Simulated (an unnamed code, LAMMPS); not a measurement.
## Aqueous K+ and HSO4-, 6.0 mol of salt per kg of water at 300 K (173 atoms) in motion

Aim: follow aqueous K+ and HSO4-, 6.0 mol of salt per kg of water at 300 K (173 atoms) for a short time with forces from DFT, then look at structure and electrons in the last frame.

Method: Kohn-Sham DFT, revPBE+D3(BJ), PAW (set soft_2), plane waves, in the unnamed code.

**1. Starting point**

The cell holds 173 atoms: 66 O, 5 S, 97 H and 5 K. Its edges and angles: a = 12.060 Å, b = 12.060 Å, c = 12.060 Å, α = 90.0°, β = 90.0°, γ = 90.0°. 46 H2O, 5 K+, 5 HSO4- placed at random, at 1.43 g/cm³; overlaps pushed apart, then 10 ps at 420 K with Joung-Cheatham ions (J. Phys. Chem. B 112, 9020 (2008)); MMFF94 bonds, angles, torsions, charges and radii (Halgren, J. Comput. Chem. 17, 490 (1996)) in harmonic and 12-6 forms; SPC/E water (Berendsen, Grigera and Straatsma, J. Phys. Chem. 91, 6269 (1987)); charges of ions scaled by 0.85. Snapshot after 20 ps at 300 K and fixed volume.

Limits known from the start: The network of contacts between molecules at the start is that of the classical potential that made the cell, and needn't be the one that DFT or experiment would give. The concentration wasn't checked against solubility and may exceed it. The density was typed from a rule of thumb and may lie off the real one at this temperature. Only the Γ point is sampled, in a cell whose shortest periodic width is 12 Å.

**2. Making the structure**

A classical potential supplies the starting structure, since it reaches far longer times than DFT.

This step: classical MD, Joung-Cheatham ions (J. Phys. Chem. B 112, 9020 (2008)); MMFF94 bonds, angles, torsions, charges and radii (Halgren, J. Comput. Chem. 17, 490 (1996)) in harmonic and 12-6 forms; SPC/E water (Berendsen, Grigera and Straatsma, J. Phys. Chem. 91, 6269 (1987)); charges of ions scaled by 0.85 (LAMMPS 22 Jul 2025 - Update 4).

in.lmp reads:

```
# aqueous K+ and HSO4-, 6.0 mol of salt per kg of water
units real
atom_style full
boundary p p p
bond_style harmonic
angle_style harmonic
dihedral_style opls
improper_style harmonic
special_bonds lj 0 0 0.5 coul 0 0 0.75
read_data data.lmp
neigh_modify delay 0 every 1 check yes one 4000
comm_modify cutoff 12.0
timestep 0.5
thermo_style custom step time temp pe press density
thermo_modify norm yes
# push overlapping molecules apart
pair_style soft 2.6
pair_coeff * * 0.0
variable a equal ramp(1,60)
fix ad all adapt 1 pair soft a * * v_a
velocity all create 420 839833 mom yes dist gaussian
fix lim all nve/limit 0.03
fix lan all langevin 420 420 50 839834 zero yes
thermo 1000
run 3000 post no
unfix ad
pair_style lj/cut/coul/long 9.0
pair_modify mix arithmetic tail yes
pair_coeff 1 1 0.0763 3.0430   # O
pair_coeff 2 2 0.2681 3.4180   # S
pair_coeff 3 3 0.0763 3.0960   # O
pair_coeff 4 4 0.0100 1.2000   # H
pair_coeff 5 5 0.1553 3.1660   # O
pair_coeff 6 6 0.0000 1.0000   # H
# [... 20 lines left out ...]
compute msd all msd com yes
thermo 5000
fix md all nvt temp 300 300 100
run 20000 post no
print "== T300: mean square displacement over the hold $(c_msd[4]:%.2f) A^2"
unfix md
uncompute msd
write_dump all custom T300.dump id type xs ys zs modify sort id
```

Run with:

```console
lmp -in in.lmp -log none -nocite
```

Numbers of over 12 decimals in the logs are rounded to 6 here.

Log:

```text
LAMMPS (22 Jul 2025 - Update 4)
Reading data file ...
  orthogonal box = (0 0 0) to (12.06008 12.06008 12.06008)
  173 atoms
  orthogonal box = (0 0 0) to (12.06008 12.06008 12.06008)
  117 bonds
  81 angles
  15 dihedrals
   Step          Time           Temp          PotEng         Press         Density
         0   0              420            0.65653119     10027.999      1.4289994
      1000   500            402.93971      1.2666069      33010.684      1.4289994
      2000   1000           390.63611      1.2462816      45013.957      1.4289994
      3000   1500           420.66929      1.2148977      50233.939      1.4289994
[... 30 lines left out ...]
10000 steps with 173 atoms
   Step          Time           Temp          PotEng         Press         Density
[... 4 lines left out ...]
5000 steps with 173 atoms
   Step          Time           Temp          PotEng         Press         Density
[... 2 lines left out ...]
     25000   24000          292.53609     -8.675446       2332.4951      1.4289994
     30000   29000          307.19647     -8.7270073      7205.5414      1.4289994
     35000   34000          294.34129     -8.7653558      6310.2793      1.4289994
     37000   36000          297.65476     -8.7395582      6147.7367      1.4289994
20000 steps with 173 atoms
== T300: mean square displacement over the hold 17.24 A^2
```

The input also reads data.lmp (atoms, bonds and types; not printed here).

**3. Single point at the start**

The forces at the start show how far the geometry lies from a minimum of this functional.

input.yaml reads:

```yaml
crystal:
  lattice:
    - [12.06008, 0.0, 0.0]
    - [0.0, 12.06008, 0.0]
    - [0.0, 0.0, 12.06008]
  atoms:
    - { symbol: O, position: [0.85331, 0.56005, 0.81435] }
    - { symbol: S, position: [0.84078, 0.69145, 0.8182] }
    - { symbol: O, position: [0.9106, 0.73301, 0.73305] }
    - { symbol: O, position: [0.7267, 0.70673, 0.79733] }
    - { symbol: O, position: [0.8739, 0.70791, 0.93205] }
    - { symbol: H, position: [0.9191, 0.53177, 0.85123] }
    - { symbol: O, position: [0.53093, 0.60834, 0.70843] }
    - { symbol: S, position: [0.55117, 0.64129, 0.57758] }
    - { symbol: O, position: [0.55749, 0.75924, 0.58446] }
    - { symbol: O, position: [0.6548, 0.58615, 0.55652] }
    - { symbol: O, position: [0.45563, 0.59551, 0.51991] }
    - { symbol: H, position: [0.58986, 0.64539, 0.7485] }
    - { symbol: O, position: [0.86714, 0.1973, 0.15384] }
    - { symbol: S, position: [0.93951, 0.19876, 0.04382] }
    - { symbol: O, position: [0.90519, 0.10366, 0.98314] }
    - { symbol: O, position: [0.90588, 0.29976, 0.99193] }
    - { symbol: O, position: [0.05344, 0.18603, 0.08349] }
    - { symbol: H, position: [0.92057, 0.20447, 0.21932] }
    - { symbol: O, position: [0.07942, 0.24913, 0.51751] }
    - { symbol: S, position: [0.10765, 0.23039, 0.39046] }
    - { symbol: O, position: [0.18865, 0.3164, 0.36997] }
    - { symbol: O, position: [0.14894, 0.1179, 0.38484] }
    - { symbol: O, position: [0.00629, 0.24627, 0.33192] }
    - { symbol: H, position: [0.00814, 0.20873, 0.53558] }
    - { symbol: O, position: [0.46196, 0.2365, 0.84195] }
    - { symbol: S, position: [0.58829, 0.24764, 0.87252] }
    - { symbol: O, position: [0.64502, 0.1839, 0.78742] }
    - { symbol: O, position: [0.61914, 0.36277, 0.86764] }
    - { symbol: O, position: [0.59127, 0.19916, 0.97999] }
    - { symbol: H, position: [0.44817, 0.1677, 0.80357] }
    - { symbol: O, position: [0.08382, 0.6924, 0.60646] }
    - { symbol: H, position: [0.15508, 0.68261, 0.64772] }
    [... 135 atom lines left out ...]
    - { symbol: H, position: [0.46926, 0.26624, 0.05534] }
    - { symbol: K, position: [0.63065, 0.18133, 0.20699] }
    - { symbol: K, position: [0.74103, 0.40895, 0.70596] }
    - { symbol: K, position: [0.67303, 0.83851, 0.98356] }
    - { symbol: K, position: [0.10423, 0.45847, 0.70319] }
    - { symbol: K, position: [0.74145, 0.85505, 0.62104] }
kpoints:
  mp_grid: { grid: [1, 1, 1] }
hamiltonian:
  xc: revpbe
  dispersion: d3bj
scf:
  occupations: { method: fixed }
output:
  forces: true
```

Run with:

```console
dft run input.yaml --threads 4 --pin off --max-ram 8192MiB --backend cpu --events-out ev --progress --plain --runs-dir out
```

Log:

```text
Engine: dft, aarch64-unknown-linux-gnu
Pseudopotentials: kind: paw
Pseudopotential: O, paw, valence charge 6, recommended cutoff 420 eV (normal), O.paw
Pseudopotential: S, paw, valence charge 6, recommended cutoff 420 eV (normal), S.paw
Pseudopotential: H, paw, valence charge 1, recommended cutoff 420 eV (normal), H.paw
Pseudopotential: K, paw, valence charge 9, recommended cutoff 420 eV (normal), K.paw
[... 5 lines on functional and potentials left out ...]
Crystal: 173 atoms, lattice volume = 1754.085 Å³
Basis set: ecut = 420 eV, 34457 PW (Γ), exchange–correlation on 162×162×162 points (8 copies of the dense FFT grid, shifted against one another)
Bands: 457, of which v1, the nominal top of the filled ones, is band 284 counted from 1 (283 counted from 0)
Symmetry: 1 space group operations
Space group: P1 (ITA 1), of the structure as read, at distance tolerance 1.2e-4 Å
k-points: 1
[... 12 lines on functional and potentials left out ...]
Initial density: superposition of atomic densities (neutral atoms: chi_scale 0, normalization atom), corrected by the library's trained network
Initial wavefunctions: pseudopotential atomic-orbital guess
Functional: x = revpbe(κ = 1.245, μ = 0.219515), c = pbe(β = 0.066725)
SCF iter   1: F=—  HF=-51345.320702 eV  |F-HF|=—  |Δ(HF+E_count)|=         —  Δρ=4.42e-3  dr2=3.82e-1  ethr=1.77e-3  ⟨swp⟩=5.0  Hψ=1596  notcnv=0  defer=168
preconditioner: auto → Resta (q_TF=auto, 2.261 Å⁻¹)  ε∞=2.3  [insulator: Δε(μ)=4.482 eV  Ē_g=17.964 eV  n_scr=340 (ndim 8)  ℏωp=20.8 eV  f_vac=0.222  ε∞_Penn≈2.3]
SCF iter   2: F=—  HF=-51345.153263 eV  |F-HF|=—  |Δ(HF+E_count)|=   1.67e-1  Δρ=2.34e-3  dr2=8.17e-2  ethr=6.73e-5  ⟨swp⟩=2.0  Hψ=604  notcnv=0  defer=171
SCF iter   3: F=—  HF=-51345.148907 eV  |F-HF|=—  |Δ(HF+E_count)|=   4.36e-3  Δρ=1.01e-3  dr2=2.22e-2  ethr=1.44e-5  ⟨swp⟩=3.0  Hψ=572  notcnv=0  defer=85
automatic band count: iteration 3 solves 371 bands in place of 457: the levels show a gap, and the empty bands left out lie too high to hold charge; the band table lists the bands solved (type scf.n_extra_bands for more)
SCF iter   4: F=—  HF=-51345.147478 eV  |F-HF|=—  |Δ(HF+E_count)|=   1.43e-3  Δρ=2.98e-4  dr2=1.59e-3  ethr=3.91e-6  ⟨swp⟩=3.0  Hψ=570  notcnv=0  defer=85
SCF iter   5: F=—  HF=-51345.147748 eV  |F-HF|=—  |Δ(HF+E_count)|=   2.70e-4  Δρ=1.64e-4  dr2=3.88e-4  ethr=2.80e-7  ⟨swp⟩=3.0  Hψ=571  notcnv=0  defer=85
SCF iter   6: F=—  HF=-51345.147791 eV  |F-HF|=—  |Δ(HF+E_count)|=   4.29e-5  Δρ=5.29e-5  dr2=4.14e-5  ethr=6.83e-8  ⟨swp⟩=3.0  Hψ=570  notcnv=0  defer=85
SCF iter   7: F=—  HF=-51345.151404 eV  |F-HF|=—  |Δ(HF+E_count)|=   3.61e-3  Δρ=1.80e-5  dr2=4.24e-6  ethr=7.28e-9  ⟨swp⟩=2.0  Hψ=653  notcnv=0  defer=83
SCF iter   8: F=—  HF=-51345.151407 eV  |F-HF|=—  |Δ(HF+E_count)|=   3.11e-6  Δρ=8.35e-6  dr2=1.05e-6  ethr=7.47e-10  ⟨swp⟩=3.0  Hψ=679  notcnv=0  defer=85
SCF iter   9: F=-51345.151407 eV  HF=-51345.151407 eV  |F-HF|=8.50e-8  |Δ(HF+E_count)|=   2.32e-7  Δρ=2.32e-6  dr2=7.79e-8  ethr=1.76e-11  ⟨swp⟩=3.0  Hψ=1364  notcnv=0
SCF 1 converged in 9 iterations: F = -51345.151407 eV  dr2 = 7.79e-8
  greatest PAW one-centre occupation: 0.988 electrons in one spin orbital (limit 2), on the K atom at site 169 (counted from 0), in its partial waves of l = 0
SCF converged after 9 iterations
Free energy (F): -51345.151407 eV
Harris-Foulkes:  -51345.151407 eV  (|F-HF|=8.50e-8)
Internal energy: -51345.151407 eV  (E = F + TS)
E sigma→0 (E₀):  -51345.151407 eV
Fermi energy:    -0.340136 eV
--- Per-component energies (eV) ---
  E_band       = -4962.393780
  E_kinetic    = 14832.209362
  E_local      = -44352.701538  (includes V_loc(G=0)·N_el)
  E_nonlocal   = 3486.291468
  E_hartree    = 16134.918099
  E_xc         = -6916.963934
  E_vxc        = -8590.008359  (∫ρ·V_xc dr)
  E_paw        = -17524.931935  (= ΣΔE_a)
  E_vpaw       = -2608.084060  (= ΣTr[D̂ρ^β])
  E_aug_tail   = 0.049835  (compensation charges beyond the density's cutoff)
  E_ewald      = -16984.705363
  E_disp       = -17.978096  (pairwise vdW)
  E_core_change = -1.339305  (= ΣΔE_core)
  E_smearing   = -0.000000  (= −TS)
  E_closure    = -0.000000  (closes the sum)
  Σ components = -51345.151407   (vs F -51345.151407, Δ=0.00e0)
--- Forces (eV/Å), atoms counted from 1 ---
  atom   1  O     -0.90446846    -1.41581590    -1.53975760
  atom   2  S      1.60004831    -3.43340245     3.67201645
  atom   3  O      1.67118492     1.70563010    -2.32291324
  atom   4  O     -3.74192933     1.04863583    -1.02210962
  atom   5  O      0.52046692     2.01095577     0.92283937
  atom   6  H      0.79760126     0.21946164     0.61349936
  atom   7  O     -1.23994746    -0.69866021    -0.37381872
  atom   8  S     -0.41801247    -1.68598114     2.67231541
  atom   9  O     -0.38170429     2.81297340    -0.91408665
  atom  10  O      0.94483276    -0.72895353    -1.28000649
  atom  11  O     -0.10810091    -0.08781975     0.68797286
  atom  12  H      0.49004488     0.18079804     0.39891920
  atom  13  O      0.90120432     0.24080014     1.89872629
  atom  14  S     -0.59591085    -1.34954750     1.96542375
[...]
atom 172  K      0.07873605    -0.12452614    -0.58046445
  atom 173  K      0.28084095     0.58446720     0.06280293
  max |Σ_I F_I| component: 1.28e-4 eV/Å
```

Run time: 20 s. Hardware: 4 threads of Arm Neoverse V1, shared host; peak memory 2.2 GiB.

Read from the output:

| Quantity | Value |
| --- | --- |
| free energy | -51345.1514 eV |
| free energy per atom | -296.7928 eV/atom |
| SCF cycles | 9 |
| r.m.s. force component | 0.7724 eV/Å |
| longest force | 5.276 eV/Å |
| Fermi energy | -0.3401 eV |

The r.m.s. force component of 0.77 eV/Å sets the starting point.

Length of the force by element:

| element | coordination | atoms | mean length of the force (eV/Å) | spread | least | most |
| --- | --- | --- | --- | --- | --- | --- |
| H | all | 97 | 1.10 | 0.288 | 0.301 | 1.71 |
| K | all | 5 | 0.604 | 0.0964 | 0.495 | 0.759 |
| O | all | 66 | 1.12 | 0.839 | 0.125 | 4.02 |
| S | all | 5 | 3.01 | 1.21 | 1.85 | 5.28 |

(Part 1 of 3 ends here.)

[Logs are printed without paths, hosts, clocks, repeated set-up lines and the standing remarks that a program may print on its own settings, such as how far it seeks lower states.]

[Hosts, paths, dates, database ids (printed as entryN), source tags and the programs' standing remarks are cut or masked in the printed files.]

[The MMFF94 radii named for the starting cell were scaled by 0.96; in molecules described by MMFF94, hydrogen bound to N, O or S took a small fixed 12-6 site in their place.]
